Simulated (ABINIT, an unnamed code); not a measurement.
# Quasiparticle gap of CdCl2 (P-4m2) in ABINIT, part 3 of 3

Aim: the G0W0 gap of CdCl2 (P-4m2) on LDA, step by step.

ABINIT 10.8.3; LDA and many-body steps on it, plane waves. Known limits of the many-body steps: not at the basis limit; d shell near the gap, gap tends to lie low; no spin-orbit coupling; coarse k mesh.

So far. Step 3 (Bands along the symmetry lines): The gap is 2.710 eV, as in the run before at this level. Step 4 (Empty states on the mesh, 2×2×2 mesh, 66 bands): On this mesh the gap is 2.710 eV.

## 5. Screening, 2×2×2 mesh, 60 bands, screening to 98 eV

The RPA dielectric matrix is built and inverted for each q.

This step: RPA screening on LDA, plane waves, norm-conserving pseudopotentials.

Contents of run.abi:

```
acell 3*1.0 Angstrom
rprim 
  4.077075690000 0.000000000000 0.000000000000
  0.000000000000 4.077075690000 0.000000000000
  0.000000000000 0.000000000000 5.346555530000
ntypat 2
znucl 48 17
natom 3
typat 1 2 2
xred 
  0.500000000000 0.500000000000 0.500000000000
  0.000000000000 0.500000000000 0.231148640000
  0.500000000000 0.000000000000 0.768851360000
pp_dirpath "pseudos"
pseudos "Cd.upf, Cl.upf"
ecut 47
ngkpt 2 2 2
nshiftk 1
shiftk 0 0 0
kptopt 1
chksymbreak 0
istwfk *1
occopt 1
irdwfk 1
optdriver 3
nband 60
ecuteps 3.6
inclvkb 2
awtr 1
symchi 1
indata_prefix "in"
outdata_prefix "out"
tmpdata_prefix "tmp"
```

Run with:

```console
$ OMP_NUM_THREADS=1 mpirun -n 4 abinit run.abi > log
```

Numbers of over 12 decimals in the logs are rounded to 6 here.

Log:

```text
.Version 10.8.3 of ABINIT. v10.8.2 released Aug 2026.

 Symmetries : space group P-4 m 2 (#115); Bravais tP (primitive tetrag.)
[... echo of the input left out ...]
== DATASET  1 ==================================================================
-   mpi_nproc: 4, omp_nthreads: 1 (-1 if OMP is not activated)

--- !DatasetInfo
iteration_state: {dtset: 1, }
dimensions: {natom: 3, nkpt: 6, mband: 60, nsppol: 1, nspinor: 1, nspden: 1, mpw: 9248, }
cutoff_energies: {ecut:  47.0, pawecutdg:  -1.0, }
electrons: {nelect:   3.40000000E+01, charge:   0.00000000E+00, occopt:   1.00000000E+00, tsmear:   1.00000000E-02, }

 SCREENING: Calculation of the susceptibility and dielectric matrices

 Based on a program developped by R.W. Godby, V. Olevano, G. Onida, and L. Reining.
 Incorporated in ABINIT by V. Olevano, G.-M. Rignanese, and M. Torrent.
.Using double precision arithmetic ; gwpc =  8

[... cell and pseudopotentials left out ...]
--------------------------------------------------------------------------------

 ==== K-mesh for the wavefunctions ====
 Number of points in the irreducible wedge :     6
[... list of points left out ...]
 Together with  8 symmetry operations and time-reversal symmetry
 yields     8 points in the full Brillouin Zone.

 ==== Q-mesh for the screening function ====
 Number of points in the irreducible wedge :     6
[... list of points left out ...]
 Together with  8 symmetry operations and time-reversal symmetry
 yields     8 points in the full Brillouin Zone.

 setmesh: FFT mesh size selected  =    32x   32x   40
          total number of points  =        40960

 vcoul_init : cutoff-mode = AUXILIARY_FUNCTION
 q-points for optical limit:   1
     1)      0.000010    0.000020    0.000030

- screening: taking advantage of time-reversal symmetry
- Maximum band index for partially occupied states nbvw = 17
- Remaining bands to be divided among processors   nbcw = 43
- Number of bands treated by each node ~10

 Number of electrons calculated from density =   34.0000; Expected =   34.0000
 average of density, n =  0.056691
 r_s =    1.6149
 omega_plasma =   22.9674 [eV]

 calculating chi0 at frequencies [eV] :
  1    0.000000E+00    0.000000E+00
  2    0.000000E+00    2.296735E+01

--------------------------------------------------------------------------------
  q-point number  1        q = ( 0.000000, 0.000000, 0.000000) [r.l.u.]
--------------------------------------------------------------------------------
[... chi0 elements left out ...]
 For q-point:  0.000010 0.000020 0.000030
  dielectric constant =   3.9650
  dielectric constant without local fields =   4.6334

  Average fulfillment of the sum rule on Im[epsilon] for q-point    1 :     36.34  [%]
[... wings left out ...]
  q-point number  2        q = ( 0.500000, 0.000000, 0.000000) [r.l.u.]
--------------------------------------------------------------------------------
[... chi0 elements left out ...]
  Average fulfillment of the sum rule on Im[epsilon] for q-point    2 :     42.69  [%]

 [... 4 further q-points ...]
```

This step gave:

| Item | Value |
| --- | --- |
| ε∞ with local fields, on this mesh, along the program's q direction | 3.965 |
| the same without local fields | 4.633 |
| plasma frequency | 22.97 eV |
| plane waves in the screening matrix | 213 |

Local fields lower ε∞ by 14 %. On a Γ-centred mesh this coarse the value itself is usually too large, while a short band sum pulls it down.

## 6. Self-energy, 2×2×2 mesh, 60 bands, screening to 98 eV

The self-energy is evaluated for the states that the input lists, and the levels follow from it, in one-shot runs by the linearised quasiparticle equation.

This step: G0W0 on LDA, plane waves, norm-conserving pseudopotentials.

Changes to run.abi since step 5:

```diff
@@ -24,8 +24,15 @@
 irdwfk 1
-optdriver 3
+optdriver 4
 nband 60
+gwcalctyp 0
+ecutsigx 47
+symsigma 1
+nkptgw 1
+kptgw 
+  0.0000000000 0.0000000000 0.0000000000
+bdgw 
+  16 19
 ecuteps 3.6
-inclvkb 2
-awtr 1
-symchi 1
+irdscr 1
+ppmodel 1
 indata_prefix "in"
```

Log:

```text
.Version 10.8.3 of ABINIT. v10.8.2 released Aug 2026.

 Symmetries : space group P-4 m 2 (#115); Bravais tP (primitive tetrag.)
[... echo of the input left out ...]
== DATASET  1 ==================================================================
-   mpi_nproc: 4, omp_nthreads: 1 (-1 if OMP is not activated)

--- !DatasetInfo
iteration_state: {dtset: 1, }
dimensions: {natom: 3, nkpt: 6, mband: 60, nsppol: 1, nspinor: 1, nspden: 1, mpw: 9248, }
cutoff_energies: {ecut:  47.0, pawecutdg:  -1.0, }
electrons: {nelect:   3.40000000E+01, charge:   0.00000000E+00, occopt:   1.00000000E+00, tsmear:   1.00000000E-02, }

 SIGMA: Calculation of the GW corrections

 Based on a program developped by R.W. Godby, V. Olevano, G. Onida, and L. Reining.
 Incorporated in ABINIT by V. Olevano, G.-M. Rignanese, and M. Torrent.
.Using double precision arithmetic ; gwpc =  8

[... cell and pseudopotentials left out ...]
--------------------------------------------------------------------------------

 ==== K-mesh for the wavefunctions ====
 Number of points in the irreducible wedge :     6
[... list of points left out ...]
 Together with  8 symmetry operations and time-reversal symmetry
 yields     8 points in the full Brillouin Zone.

 ==== Q-mesh for screening function ====
 Number of points in the irreducible wedge :     6
[... list of points left out ...]
 Together with  8 symmetry operations and time-reversal symmetry
 yields     8 points in the full Brillouin Zone.

 vcoul_init : cutoff-mode = AUXILIARY_FUNCTION
 q-points for optical limit:   1
     1)      0.000010    0.000020    0.000030
 setmesh: FFT mesh size selected  =    48x   48x   64
          total number of points  =       147456

 Number of electrons calculated from density =   34.0000; Expected =   34.0000
 average of density, n =  0.056691
 r_s =    1.6149
 omega_plasma =   22.9674 [eV]

 === KS Band Gaps ===
  >>>> For spin  1
   Minimum direct gap =   2.7104 [eV], located at k-point      :   0.0000  0.0000  0.0000
   Fundamental gap    =   2.7104 [eV], Top of valence bands at :   0.0000  0.0000  0.0000
                                       Bottom of conduction at :   0.0000  0.0000  0.0000
 SIGMA fundamental parameters:
 PLASMON POLE MODEL  1
 number of plane-waves for SigmaX                 9227
 number of plane-waves for SigmaC and W            213
 number of plane-waves for wavefunctions          9227
 number of bands                                    60
 number of independent spin polarizations            1
 number of spinorial components                      1
 number of k-points in IBZ                           6
 number of q-points in IBZ                           6
 number of symmetry operations                       8
 number of k-points in BZ                            8
 number of q-points in BZ                            8
 number of frequencies for dSigma/dE                 9
 frequency step for dSigma/dE [eV]                0.25
 number of omega for Sigma on real axis              0
 max omega for Sigma on real axis  [eV]           0.00
 zcut for avoiding poles [eV]                     0.10

 EPSILON^-1 parameters (SCR file):
 dimension of the eps^-1 matrix on file            213
 dimension of the eps^-1 matrix used               213
 number of plane-waves for wavefunctions          9227
 number of bands                                    60
 number of q-points in IBZ                           6
 number of frequencies                               2
 number of real frequencies                          1
 number of imag frequencies                          1

 matrix elements of self-energy operator (all in [eV])

 Perturbative Calculation

--- !SelfEnergy_ee
iteration_state: {dtset: 1, }
kpoint     : [   0.000,    0.000,    0.000, ]
spin       : 1
KS_gap     :    2.710
QP_gap     :    5.198
Delta_QP_KS:    2.488
data: !SigmaeeData |
     Band     E0 <VxcDFT>   SigX SigC(E0)      Z dSigC/dE  Sig(E)    E-E0       E
       16   0.014 -15.402 -19.711   3.163   0.790  -0.266 -16.307  -0.905  -0.891
       17   0.014 -15.402 -19.711   3.163   0.790  -0.266 -16.307  -0.905  -0.891
       18   2.724 -11.106  -6.430  -2.771   0.831  -0.203  -9.523   1.583   4.307
       19   5.755  -9.237  -4.508  -3.024   0.841  -0.189  -7.803   1.434   7.189

== END DATASET(S) ==============================================================
================================================================================

 -outvars: echo values of variables after computation  --------
           etotal      0.0000000000E+00
            nband          60
             nkpt           6
          spgroup         115
 [... the other variables as echoed above ...]

 Calculation completed.
```

This step gave:

```
G0W0 gap on the points computed              : 5.198 eV
starting gap on the mesh                     : 2.710 eV
k of the valence top                         : 0, 0, 0
k of the conduction bottom                   : 0, 0, 0
Z at the valence top                         : 0.79
Z at the conduction bottom                   : 0.831
least direct G0W0 gap on the computed points : 5.198 eV
```

The gap on the mesh goes from 2.71 eV to 5.20 eV, a correction of +2.49 eV.

Limits: finite bands, cutoff and mesh; d shell near the gap, gap tends to lie low; no spin-orbit coupling; coarse k mesh. v1 is the top filled band, c1 the lowest empty one. The levels before and after the correction (eV, zero at the valence-band top of each column):

|  | conduction bottom | valence top |
| --- | --- | --- |
| Kohn-Sham | 2.71 | 0.00 |
| G0W0 | 5.20 | 0.00 |

|  | level | energy (eV) |
| --- | --- | --- |
| Kohn-Sham | Γ v2-v1 | 0.000 |
| Kohn-Sham | Γ c1 | 2.710 |
| Kohn-Sham | Γ c2 | 5.741 |
| G0W0 | Γ v2-v1 | 0.000 |
| G0W0 | Γ c1 | 5.198 |
| G0W0 | Γ c2 | 8.080 |

## 8. Outcome

* LDA gap: 2.71 eV, direct
* G0W0 gap on the mesh: 5.20 eV
* GW settings: 2×2×2 mesh, 60 bands, screening to 98 eV, Godby-Needs plasmon pole
* known limits: not at the basis limit; d shell near the gap, gap tends to lie low; no spin-orbit coupling; coarse k mesh

**Reading.** G0W0 moves the gap on the mesh from 2.71 eV to 5.20 eV (+2.49 eV), with Z of 0.79 and 0.83 at the edges. Local fields lower the RPA ε∞ on this mesh from 4.63 to 3.96; a Γ-centred mesh this coarse tends to raise both, most where the direct gap is narrow, while a short band sum lowers them. Only 1 of the mesh's irreducible points was corrected, so a valley elsewhere could overtake. Bands and cutoff are finite, so the gap is not at the basis limit. The miss can reach some tenths of an eV and take either sign; the mesh is an error of its own. In the G0W0 run levels were corrected at 1 k point alone, so a gap called «on the mesh» is the least over those, and an edge elsewhere would be missed. The 2×2×2 mesh is coarse for this cell, which bears on the long-range parts of exchange and screening. A d shell, filled or nearly so, lies near the gap. One-shot GW converges very slowly in bands there, not always from below, and on a semilocal start the gap tends to come out low; starts rich in exact exchange can overshoot instead. The many-body steps are scalar-relativistic: spin-orbit coupling is not in them.

[Paths, hosts, dates, memory and timing lines, banners, echoed tables and standing remarks are left out of the program output.]

[Logs are printed without paths, hosts, clocks, repeated set-up lines and the standing remarks that a program may print on its own settings, such as how far it seeks lower states.]

[Runs of the session that timed out or met a known fault of the program may be left out.]

[Hosts, paths, dates, database ids (printed as entryN), source tags and the programs' standing remarks are cut or masked in the printed files.]

[G0W0 gaps are taken among the corrected bands and points alone; a level outside them can change the order at an edge.]

[Where the unnamed code stands beside ABINIT at settings called matched, ABINIT's density can come from a denser mesh and the files from another edition; pairs whose starting gaps differed by over 0.03 eV were left out, so agreement reads better than it is.]
